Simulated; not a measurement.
# LuTe (Fm-3m): phonons and vibrational spectra

Aim: the vibrations of LuTe (Fm-3m), their spectra, and whether the structure is stable.

Method: DFT PBEsol, scalar-relativistic, plane waves, PAW; PAW set soft_1.

Report form: the programs' logs are mostly left out.

### Step 1. Set-up

Symmetry: Fm-3m, No. 225, cubic system. Conventional cell: a = 5.961 Å, b = 5.961 Å, c = 5.961 Å, α = 90.00°, β = 90.00°, γ = 90.00°. Nearest to Lu lie 6 Te at 2.98 Å. Nearest to Te lie 6 Lu at 2.98 Å. Farther neighbours and most contacts between anions are not listed.

As a file:

```cif
data_structure
_symmetry_space_group_name_H-M 'Fm-3m'
_symmetry_Int_Tables_number 225
_cell_length_a 5.9610
_cell_length_b 5.9610
_cell_length_c 5.9610
_cell_angle_alpha 90.000
_cell_angle_beta 90.000
_cell_angle_gamma 90.000
_cell_volume 211.82
loop_
_atom_site_label
_atom_site_type_symbol
_atom_site_symmetry_multiplicity
_atom_site_Wyckoff_symbol
_atom_site_fract_x
_atom_site_fract_y
_atom_site_fract_z
_atom_site_occupancy
Lu1 Lu 4 a 0.00000 0.00000 0.00000 1
Te1 Te 4 b 0.50000 0.00000 0.00000 1
```

### Step 2. Relaxation

The cell and atoms are relaxed, since residual forces and stress would shift the frequencies.

Contents of input.yaml:

```yaml
crystal:
  lattice:
    - [0.0, 2.9805, 2.9805]
    - [2.9805, 0.0, 2.9805]
    - [2.9805, 2.9805, 0.0]
  atoms:
    - { symbol: Lu, position: [0.0, 0.0, 0.0] }
    - { symbol: Te, position: [0.5, 0.5, 0.5] }
kpoints:
  mp_grid: { grid: [12, 12, 12] }
hamiltonian:
  xc: pbesol
  pseudopotentials: { kind: paw, paw: { folder: soft_1 }, xc_functional: pbe }
scf:
  occupations: { method: gaussian, width: 0.1 }
output:
  forces: true
  stress: true
  eigenvalues: true
relax:
  adjacent_minimum: "off"
  f_tol: 0.005
  max_steps: 80
  cell: { stress_tol: 0.05 }
```

Started as:

```console
dft run input.yaml --threads 4 --pin off --max-ram 10240MiB --backend cpu --events-out ev --progress --plain --runs-dir out
```

Elapsed: 6.2 s, on 4 threads of Arm Neoverse V2, shared host; peak memory 0.45 GiB; 23 s of CPU time.

Relaxation path:

```csv
step,energy less that of the first step (eV),largest force component (eV/Å),pressure (GPa),volume (Å³)
1,0.0000,0.0000,-0.40,52.95
2,-0.0002,0.0000,0.41,52.37
3,-0.0005,0.0000,0.00,52.67
4*,-0.0004,0.0000,0.00,52.67
```

Relaxation steps marked * repeat the geometry before them on a plane-wave basis chosen anew for their cell, so energy and pressure can jump there. Relaxation step 2 was tried and not accepted.

Forces are held to the 48 operations that the run works with; a distortion that breaks them can't arise in this run.

```csv
"conventional cell, symmetrised",before,after,change
a (Å),5.961,5.950,-0.2 %
b (Å),5.961,5.950,-0.2 %
c (Å),5.961,5.950,-0.2 %
volume (Å³/atom),26.48,26.33,-0.5 %
```

Final coordinates:

```xyz
2
Lattice="0.0000 2.9751 2.9751 2.9751 0.0000 2.9751 2.9751 2.9751 0.0000" Properties=species:S:1:pos:R:3 pbc="T T T"
Lu    0.0000    0.0000    0.0000
Te    2.9751    2.9751    2.9751
```

Numbers from this step:

- pressure: -0.004664 GPa
- volume per atom: 26.33 Å³
- gap on the k-mesh: 0 eV

In this step the volume went from 26.48 to 26.33 Å³/atom.

### Step 3. Relaxing to small forces for the phonons

Phonons need a cell at rest on their own settings, so the relaxation is repeated with tight tolerances on forces and stress, using the mesh and the filling of the phonon run that follows.

input.yaml, the sections that differ from step 2:

```yaml
crystal:
  lattice:
    - [0.0, 2.9750833735, 2.9750833735]
    - [2.9750833735, 0.0, 2.9750833735]
    - [2.9750833735, 2.9750833735, 0.0]
  atoms:
    - { symbol: Lu, position: [0.0, 0.0, 0.0] }
    - { symbol: Te, position: [0.5, 0.5, 0.5] }
scf:
  occupations: { method: methfessel_paxton, width: 0.2 }
relax:
  adjacent_minimum: "off"
  f_tol: 0.001
  max_steps: 60
  cell: { stress_tol: 0.01 }
# kpoints, hamiltonian, output: as in step 2
```

The job ended after 6.4 s (4 threads; peak memory 0.46 GiB; 23 s of CPU time).

Little changed from the start: no atom moved by 0.005 Å and no cell edge by 0.1 %.

This step gave:

```
pressure : -2.30e-5 GPa
```

The forces vanish by symmetry and the pressure is 0.000 GPa, within the tolerances set. The cell now holds 26.33 Å³/atom.

### Step 4. Zone-centre response

The zone centre comes first: it holds the modes that light can see, as far as symmetry allows. No field response is asked, since the mesh shows no gap.

input.yaml, the sections that differ from step 3:

```yaml
crystal:
  lattice:
    - [0.0, 2.9748952335, 2.9748952335]
    - [2.9748952335, 0.0, 2.9748952335]
    - [2.9748952335, 2.9748952335, 0.0]
  atoms:
    - { symbol: Lu, position: [0.0, 0.0, 0.0] }
    - { symbol: Te, position: [0.5, 0.5, 0.5] }
output:
  eigenvalues: true
phonons:
  method: dfpt
# kpoints, hamiltonian, scf: as in step 3
# relax: removed
```

Run time: 17 s. Hardware: 4 threads; peak memory 0.97 GiB.

This step gave:

| Item | Value |
| --- | --- |
| sum-rule residual before enforcement | 3.57e-4 eV/Å² |
| point group | m-3m |
| highest optical mode at the zone centre (no LO-TO term) | 152.6 cm⁻¹ |
| lowest optical zone-centre mode | 152.6 cm⁻¹ |

Patterns of degenerate modes are one choice out of their space. Modes at Γ, with each element's share of the kinetic energy:

```csv
mode,frequency (cm⁻¹),symmetry,Lu %,Te %
1,0.0,acoustic,58,42
2,0.0,acoustic,58,42
3,0.0,acoustic,58,42
4,152.6,T1u,42,58
5,152.6,T1u,42,58
6,152.6,T1u,42,58
```

Displacements in mode 4 (152.6 cm⁻¹), the largest set to 1:
```
Lu1  0.00  0.00 -0.73
Te2  0.00  0.00  1.00
```

Before it was imposed, the acoustic sum rule was missed by 3.6e-4 eV/Å². Small misses are needed for a sound result but don't prove that mesh and cutoff are converged. The lowest optical mode is real, 153 cm⁻¹.

### Step 5. Response at finite wavevector

Stability and thermal properties need the whole zone. Linear response on a 4×4×4 q mesh gives force constants as far as a supercell of that size would.

input.yaml, as its differences from that of step 4:

```diff
@@ -19 +19,8 @@
   method: dfpt
+  qmesh: [4, 4, 4]
+  temperatures: { t_max: 1000, t_step: 50 }
+  qpath:
+    path:
+      - [[0.0, 0.0, 0.0], [0.5, 0.0, 0.5], [0.625, 0.25, 0.625]]
+      - [[0.375, 0.375, 0.75], [0.0, 0.0, 0.0], [0.5, 0.5, 0.5], [0.5, 0.25, 0.75], [0.5, 0.0, 0.5]]
+    npoints: 10
```

Wall time 8.1 min (4 threads); peak memory 5.7 GiB; 31 min of CPU time.

This step gave:

```yaml
sum_rule_residual_before_enforcement: 1.05e-4 eV/Å²
lowest_frequency_on_the_path: -38.76 cm⁻¹
highest_frequency_on_the_path_or_at_a_solved_wavevector: 157.6 cm⁻¹
lowest_mode_on_the_q_mesh_acoustic_modes_at_gamma_apart: -36.97 cm⁻¹
```

Frequencies (cm⁻¹) solved at each irreducible wavevector; negative means imaginary. Frequencies by wavevector, by row:

```csv
q in reciprocal lattice units,star,mode 1,mode 2,mode 3,mode 4,mode 5,mode 6
0 0 0,1,0,0,0,152.6,152.6,152.6
0 0 0.25,8,56.5,56.5,62.2,144.2,144.2,146.3
0 0 -0.5,4,59.5,87.3,87.3,128.8,128.8,140.4
0 0.25 0.25,6,23.1,23.1,80.8,133.6,153.9,153.9
0 0.25 -0.5,24,19.3,55.8,57.3,146.1,146.3,148.7
0 0.25 -0.25,12,24.8,67.4,83,128.3,136.4,152.3
0 -0.5 -0.5,3,-37,6.3,6.3,153.7,153.7,157.6
0.25 -0.5 -0.25,6,-15.4,-15.4,70.8,131.6,154.7,154.7
```

Interpolated from a 4×4×4 q mesh. The phonon branches at the labelled points (cm⁻¹):

```csv
point,branch 1,branch 2,branch 3,branch 4,branch 5,branch 6
Γ,0,0,0,153,153,153
halfway,23,23,81,134,154,154
X,-37,6,6,154,154,158
halfway,-38,28,29,152,152,157
U,-37,49,52,146,146,155
jump to K,-37,49,52,146,146,155
halfway,31,71,75,134,139,153
Γ,0,0,0,153,153,153
halfway,56,56,62,144,144,146
L,60,87,87,129,129,140
halfway,32,52,80,132,146,148
W,-16,-16,71,132,155,155
halfway,-38,26,45,145,154,156
X,-37,6,6,154,154,158
```

The phonon density of states has structure finer than the step of the table below, so its rows give means over 10 cm⁻¹, whole bins alone (the curve runs from -39 to 159 cm⁻¹). Peaks (cm⁻¹: height): 79.0: 0.0617, 133.0: 0.119, 153.0: 0.262.

Tetrahedra on a 20×20×20 mesh, mean over bins of 2 cm-1. Interpolated from a 4×4×4 q mesh. Table of phonon density of states by wavenumber; means over each step:

wavenumber (cm⁻¹), phonon density of states (1/cm⁻¹/cell) and a bar:
```
      -30      0.009 ##
      -20      0.006 #
      -10      0.004 #
        0      0.004 #
       10      0.006 #
       20      0.018 ####
       30      0.046 #########
       40      0.038 #######
       50      0.037 #######
       60      0.039 ########
       70      0.044 #########
       80      0.043 ########
       90      0.002 
      100      0.000 
      110      0.000 
      120      0.000 
      130      0.046 #########
      140      0.089 #################
      150      0.153 ##############################
```

Phonopy on the run's constants, 17x17x17 mesh, Gaussian sigma 2.0 cm-1. Interpolated from a 4×4×4 q mesh. Partial phonon density of states against wavenumber; read off at these points; values in 1/cm⁻¹/cell:

```csv
wavenumber (cm⁻¹),Lu,Te
-45.0,7.1e-6,7.1e-6
-40.0,0.00237,0.00112
-35.0,0.00682,0.00320
-30.0,0.00730,0.00341
-25.0,0.00414,0.00189
-20.0,0.00667,0.00305
-15.0,0.00559,0.00257
-10.0,7.9e-4,4.0e-4
-5.0,5.9e-4,3.3e-4
0.0,1.2e-4,7.8e-5
5.0,6.4e-4,3.8e-4
10.0,0.00359,0.00187
15.0,0.00886,0.00433
20.0,0.0138,0.00761
25.0,0.0188,0.0113
30.0,0.0323,0.0185
35.0,0.0276,0.0147
40.0,0.0237,0.0115
44.3,0.0293,0.0124
45.0,0.0284,0.0119
50.0,0.0221,0.00779
55.0,0.0336,0.0105
60.0,0.0283,0.00633
65.0,0.0352,0.00720
70.0,0.0368,0.00465
75.0,0.0444,0.00427
77.7,0.0486,0.00327
80.0,0.0452,0.00245
85.0,0.0169,5.5e-4
90.0,8.7e-4,1.4e-5
95.0,0,0
100.0,0,0
105.0,0,0
110.0,0,0
115.0,0,0
120.0,0,0
125.0,3.8e-5,0.00166
130.0,0.00198,0.0450
135.0,0.00708,0.0794
140.0,0.0134,0.0742
145.0,0.0243,0.0760
150.0,0.0515,0.103
152.7,0.0663,0.118
155.0,0.0415,0.0733
160.0,0.00119,0.00236
165.0,0,1.4e-6
```

Second derivatives of the energy by pair, one row for each kind of neighbour of each atom listed. Each entry sums the pair over the periodic images of the supercell that the q mesh stands for, and in a polar crystal it holds the long-range dipole part too. Force constants by pair, by row:

```csv
atom,neighbour,distance (Å),third of the trace (eV/Å²),along the pair's line (eV/Å²)
Lu1,itself,0,4.898,–
Lu1,Te,2.975,-1.013,-3.201
Lu1,Lu,4.207,0.1006,0.3175
Lu1,Te,5.153,-0.0205,-0.0218
Lu1,Lu,5.95,0.1471,0.5159
Lu1,Te,6.652,-0.0128,-0.0249
Lu1,Lu,7.287,-0.0198,-0.0532
Te2,itself,0,7.603,–
Te2,Lu,2.975,-1.013,-3.201
Te2,Te,4.207,-0.045,-0.1992
Te2,Lu,5.153,-0.0205,-0.0218
Te2,Te,5.95,-0.1092,-0.3324
Te2,Lu,6.652,-0.0128,-0.0249
Te2,Te,7.287,-0.0031,-0.0096
```

Symmetry leaves 8 wavevectors to solve. The lowest mode among them, the acoustic zeros apart, lies at q = (0, -0.5, -0.5) and is imaginary, 37.0i cm⁻¹, so the energy falls along it.

### Step 6. Another isotope

An isotope changes the mass and not the force constants, so no new electronic calculation is needed; the shifts show which modes move this element.

The same force constants with the mass of Te changed from 127.600 to 129.906 u (phonopy, no LO-TO term). Both lists are sorted by frequency; levels can cross, so a row need not hold one and the same mode. Modes under 3 cm⁻¹ are left out. Isotope shifts, by row:

```csv
q,rank,natural mass (cm⁻¹),changed mass (cm⁻¹)
0 0 0,4,152.6,151.8
0 0 0,5,152.6,151.8
0 0 0,6,152.6,151.8
0 0 0.25,1,56.46,56.29
0 0 0.25,2,56.46,56.29
0 0 0.25,3,62.24,62.09
0 0 0.25,4,144.2,143.3
0 0 0.25,5,144.2,143.3
0 0 0.25,6,146.3,145.3
0 0 -0.5,1,59.45,59.45
0 0 -0.5,2,87.32,87.32
0 0 -0.5,3,87.32,87.32
0 0 -0.5,4,128.8,127.7
0 0 -0.5,5,128.8,127.7
0 0 -0.5,6,140.4,139.1
0 0.25 0.25,1,23.12,23.03
0 0.25 0.25,2,23.12,23.03
0 0.25 0.25,3,80.82,80.82
0 0.25 0.25,4,133.6,132.4
0 0.25 0.25,5,153.9,153.1
0 0.25 0.25,6,153.9,153.1
```

A mode of this element alone would shift by -0.89 %. The highest zone-centre frequency without the field goes from 152.6 to 151.8 cm⁻¹ (-0.5 %). The product of the frequency ratios over all optical modes at Γ is 0.985; the product rule, (m/m′)^(3k/2) (M′/M)^(3/2) with k = 1 such atoms and M the mass of the cell, gives 0.985.

### Step 7. Summary of results

```yaml
space_group_after_relaxation_within_0p01_a: Fm-3m
volume_per_atom: 26.3 Å³
electronic_character: no gap on this mesh
highest_optical_mode_at_the_zone_centre_no_lo_to_term: 153 cm⁻¹
lowest_optical_zone_centre_mode: 153 cm⁻¹
lowest_mode_on_the_q_mesh_acoustic_modes_at_gamma_apart: -37.0 cm⁻¹
highest_frequency_on_the_path_or_at_a_solved_wavevector: 158 cm⁻¹
imaginary_modes_on_the_4x4x4_q_mesh: yes
```

Modes are clearly imaginary (beyond 10i cm⁻¹) at 2 of the 8 irreducible wavevectors, most at q = (0, -0.5, -0.5) (37.0i cm⁻¹), so this structure is not a minimum of the energy. The optical modes at Γ form one degenerate level at 153 cm⁻¹. With no gap, or one that is small against the smearing, the frequencies hang on the k mesh and the smearing, most of all near Kohn anomalies. The phonon runs are without spin polarisation, although the cell has an odd electron count. Spin-orbit coupling is left out, which can matter for the heavy elements here. The PAW files were made for PBE and serve the other functionals too. A phonon run warned that its eigensolver left some bands unconverged in a pass. These are harmonic frequencies at zero temperature: anharmonic shifts, linewidths and thermal expansion are left out.

[Logs are printed without paths, hosts, clocks, repeated set-up lines and the standing remarks that a program may print on its own settings, such as how far it seeks lower states.]

[Hosts, paths, dates, database ids (printed as entryN), source tags and the programs' standing remarks are cut or masked in the printed files.]
